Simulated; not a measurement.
# Collinear magnetic orders of EuSi2Ni2

Aim: find out whether EuSi2Ni2 carries moments, and which collinear order costs least.

Program: an electronic-structure code. Level of theory: PBEsol with U = 6 eV on Eu f; plane-wave spin-polarised DFT, collinear, default PAW files, self-consistent single point. Results are calculated unless marked as measured.

Report form: the programs' logs are mostly left out.

In doubt: couplings from runs with rigid moments are approximate, which bears on exchange couplings and what follows from them.

## (1) The starting structure

Symmetry: I4/mmm, No. 139, tetragonal system. The conventional cell has a = 4.011 Å, b = 4.011 Å, c = 9.725 Å, α = 90.00°, β = 90.00°, γ = 90.00°. Nearest to Eu lie 10 Si at 3.12 to 3.57 Å and 8 Ni at 3.15 Å. Nearest to Si lie 4 Ni at 2.30 Å and 1 Si at 2.59 Å and 5 Eu at 3.12 to 3.57 Å. Ni has 4 Si at 2.30 Å and 4 Ni at 2.84 Å and 4 Eu at 3.15 Å nearest. Farther neighbours are not listed.

## (2) Run 1 (ferro +++)

The density is converged from the given moments; the state reached depends on that start.

All moments start parallel, the simplest order.

Contents of input.yaml:

```yaml
crystal:
  lattice:
    - [-2.0057314757, 2.0057314757, 4.8622627072]
    - [2.0057314757, -2.0057314757, 4.8622627072]
    - [2.0057314757, 2.0057314757, -4.8622627072]
  atoms:
    - { symbol: Eu, position: [0.0, 0.0, 0.0], spin: 7.0 }
    - { symbol: Si, position: [0.63324581, 0.63324581, 0.0] }
    - { symbol: Si, position: [0.36675419, 0.36675419, 0.0] }
    - { symbol: Ni, position: [0.25, 0.75, 0.5], spin: 1.0 }
    - { symbol: Ni, position: [0.75, 0.25, 0.5], spin: 1.0 }
magnetization:
  spin_polarized: true
kpoints:
  mp_grid: { grid: [14, 14, 14] }
hamiltonian:
  xc: pbesol
  hubbard:
    sites: [{ species: Eu, l: f, u_eff: 6.0 }]
    projectors: ortho-atomic
scf:
  occupations: { method: fermi_dirac, width: 0.05 }
checkpoint:
  write: ground.run
  compress: false
  write_wavefunctions: false
  write_every: 100000
```

On the command line:

```
> dft run input.yaml --threads 4 --pin off --max-ram 8192MiB --backend cpu --events-out ev --progress --plain --runs-dir out
```

Wall time 86 s (4 threads of Intel Xeon Platinum 8259CL at 2.50GHz (Skylake/Cascade Lake), shared host); peak memory 1.7 GiB.

Site moment by atom:

| atom | site moment (μB) |
| --- | --- |
| Eu1 | 6.84 |
| Si2 | 0.00 |
| Si3 | 0.00 |
| Ni4 | 0.03 |
| Ni5 | 0.03 |

The run ends ferromagnetic, with moments up to 6.84 μB; some typed moments fell under 0.15 μB.

## (3) Order 2, typed as ferri ++−

Now an order with opposed moments, at the same cutoff and smearing.

input.yaml, as its differences from that of step 2:

```diff
@@ -10,3 +10,3 @@
     - { symbol: Ni, position: [0.25, 0.75, 0.5], spin: 1.0 }
-    - { symbol: Ni, position: [0.75, 0.25, 0.5], spin: 1.0 }
+    - { symbol: Ni, position: [0.75, 0.25, 0.5], spin: -1.0 }
 magnetization:
```

Elapsed: 2.3 min, on 4 threads; peak memory 1.8 GiB; 8.7 min of CPU time.

Site moment by atom:

| atom | site moment (μB) |
| --- | --- |
| Eu1 | 6.84 |
| Si2 | 0.00 |
| Si3 | 0.00 |
| Ni4 | 0.03 |
| Ni5 | 0.03 |

The run ends ferromagnetic, with moments up to 6.84 μB; some typed moments fell under 0.15 μB.

## (4) Run 3 (antiferro q=(0,1/2,0) +−+−+−)

Wavevectors q are in fractions of the reciprocal vectors of the first cell as typed.

The cell is doubled to 10 atoms to hold this order.

input.yaml, the sections that differ from step 3:

```yaml
crystal:
  lattice:
    - [-2.0057314757, 2.0057314757, 4.8622627072]
    - [4.0114629514, -4.0114629514, 9.7245254144]
    - [2.0057314757, 2.0057314757, -4.8622627072]
  atoms:
    - { symbol: Eu, position: [0.0, 0.0, 0.0], spin: 7.0 }
    - { symbol: Eu, position: [0.0, 0.5, 0.0], spin: -7.0 }
    - { symbol: Si, position: [0.63324581, 0.316622905, 0.0] }
    - { symbol: Si, position: [0.63324581, 0.816622905, 0.0] }
    - { symbol: Si, position: [0.36675419, 0.183377095, 0.0] }
    - { symbol: Si, position: [0.36675419, 0.683377095, 0.0] }
    - { symbol: Ni, position: [0.25, 0.375, 0.5], spin: 1.0 }
    - { symbol: Ni, position: [0.25, 0.875, 0.5], spin: -1.0 }
    - { symbol: Ni, position: [0.75, 0.125, 0.5], spin: 1.0 }
    - { symbol: Ni, position: [0.75, 0.625, 0.5], spin: -1.0 }
kpoints:
  mp_grid: { grid: [14, 7, 14] }
# magnetization, hamiltonian, scf, checkpoint: as in step 3
```

It took 5 min on 4 threads; peak memory 6.2 GiB.

Residual by cycle:

cycle, log10 residual and a bar from the least value:
```
        1        1.1 ##############################
        2        0.4 ###############
        3        0.6 ###################
        4       -0.3 #
        5       -0.4 
        6        0.2 ############
```

The run was cut off at its time limit.

After 6 cycles the residual stands at 1.7.

The program's message: “Error: SIGTERM received: cancelled by the caller after 6 completed SCF iterations”

## (5) Order 4, typed as antiferro q=(0,1/2,0) +−−++−

This order needs a doubled cell of 10 atoms.

input.yaml, as its differences from that of step 4:

```diff
@@ -12,4 +12,4 @@
     - { symbol: Si, position: [0.36675419, 0.683377095, 0.0] }
-    - { symbol: Ni, position: [0.25, 0.375, 0.5], spin: 1.0 }
-    - { symbol: Ni, position: [0.25, 0.875, 0.5], spin: -1.0 }
+    - { symbol: Ni, position: [0.25, 0.375, 0.5], spin: -1.0 }
+    - { symbol: Ni, position: [0.25, 0.875, 0.5], spin: 1.0 }
     - { symbol: Ni, position: [0.75, 0.125, 0.5], spin: 1.0 }
```

Wall time 5 min (4 threads); peak memory 6.2 GiB.

Residual by cycle:

cycle, log10 residual and a bar from the least value:
```
        1        1.1 ##############################
        2        0.3 ########################
        3        0.5 #########################
        4       -0.3 ###################
        5       -0.6 ################
        6       -2.1 ####
        7       -1.4 ##########
        8       -1.8 ######
        9       -1.2 ###########
       10       -2.6
```

The run was cut off at its time limit.

After 10 cycles the residual stands at 0.0024.

## (6) Start 5: antiferro q=(1/2,1/2,1/2) +−+−−+

The cell is doubled to 10 atoms to hold this order.

input.yaml, the sections that differ from step 5:

```yaml
crystal:
  lattice:
    - [-4.0114629514, 4.0114629514, 9.7245254144]
    - [0.0, 0.0, 9.7245254144]
    - [0.0, 4.0114629514, 0.0]
  atoms:
    - { symbol: Eu, position: [0.0, 0.0, 0.0], spin: 7.0 }
    - { symbol: Eu, position: [0.5, 0.0, 0.0], spin: -7.0 }
    - { symbol: Si, position: [0.0, 0.63324581, 0.0] }
    - { symbol: Si, position: [0.5, 0.63324581, 0.0] }
    - { symbol: Si, position: [0.0, 0.36675419, 0.0] }
    - { symbol: Si, position: [0.5, 0.36675419, 0.0] }
    - { symbol: Ni, position: [0.5, 0.75, 0.5], spin: 1.0 }
    - { symbol: Ni, position: [0.0, 0.75, 0.5], spin: -1.0 }
    - { symbol: Ni, position: [0.0, 0.25, 0.5], spin: -1.0 }
    - { symbol: Ni, position: [0.5, 0.25, 0.5], spin: 1.0 }
kpoints:
  mp_grid: { grid: [7, 14, 14] }
# magnetization, hamiltonian, scf, checkpoint: as in step 5
```

Elapsed: 5 min, on 4 threads; peak memory 5.1 GiB.

Residual by cycle:

cycle, log10 residual and a bar from the least value:
```
        1        1.1 ##############################
        2        0.3 ##########################
        3        0.6 ###########################
        4       -0.3 ######################
        5       -0.6 ####################
        6       -2.1 ###########
        8       -1.4 ################
        9       -2.1 ###########
       10       -2.5 #########
       11       -2.5 #########
       12       -3.3 #####
       13       -4.1
```

The run was cut off at its time limit.

After 13 cycles the residual stands at 7.6e-5.

## (7) Energies of the orders

Lowest of the starts tried; no proof of the ground state; magnetic atoms are those with over 0.25 μB in the lowest state with moments; «order kept» is no where a typed moment turned over or fell under 0.15 μB. Ranking, by row:

| typed order | final state | order kept | energy over the lowest (meV an atom) | energy (meV a magnetic atom) | largest moment (μB) | net moment (μB a cell) | atoms |
| --- | --- | --- | --- | --- | --- | --- | --- |
| ferro +++ | ferromagnetic | no | 0 | 0 | 6.835 | 7.156 | 5 |
| ferri ++- | ferromagnetic | no | 0 | 0 | 6.835 | 7.156 | 5 |

## (8) Outcome

| Item | Value |
| --- | --- |
| lowest of the finished runs | ferromagnetic (typed ferro +++) |
| largest site moment in that state | 6.84 μB |
| net moment a cell in that state | 7.16 μB |

Of the runs that finished, the ferromagnetic state from the start «ferro +++» lies lowest, with moments up to 6.84 μB. A coupling run on the lowest state with moments reads a negative rotation (-3.9 meV a cell at q = (-0.50, -0.50, -0.50) of its cell, a point of a coarse mesh), so another order, collinear or not, may lie lower; for orders in the ranking the self-consistent energies outweigh this reading. Not in the ranking, since the run did not finish: «antiferro q=(0,1/2,0) +−+−+−», «antiferro q=(0,1/2,0) +−−++−» and «antiferro q=(1/2,1/2,1/2) +−+−−+». When it was cut, «antiferro q=(1/2,1/2,1/2) +−+−−+» had a Harris–Foulkes energy 0.83 meV an atom below the lowest ranked state, so the ranking may miss the ground state.

Caveats: Only free energies at a smearing of 0.05 eV are compared; with states at the Fermi level the differences shift at zero width. Only 1 distinct collinear end states were compared; further patterns, canted and longer-period orders are not in the ranking. The cell is a computed entry of a database, at its computed volume; whether it is the phase that this substance takes at low temperature was not checked, so the results belong to this structure alone. The 4f shell is half filled, so it carries no orbital moment to first order.

[Logs and program files are shortened in this print: banners, set-up blocks, solver, clock and traceback lines can be left out without a mark of their own.]

[Logs are printed without paths, hosts, clocks, repeated set-up lines and the standing remarks that a program may print on its own settings, such as how far it seeks lower states.]

[Hosts, paths, dates, database ids (printed as entryN), source tags and the programs' standing remarks are cut or masked in the printed files.]

[Where a cell is said to come from a database of computed structures, the database is the Materials Project.]
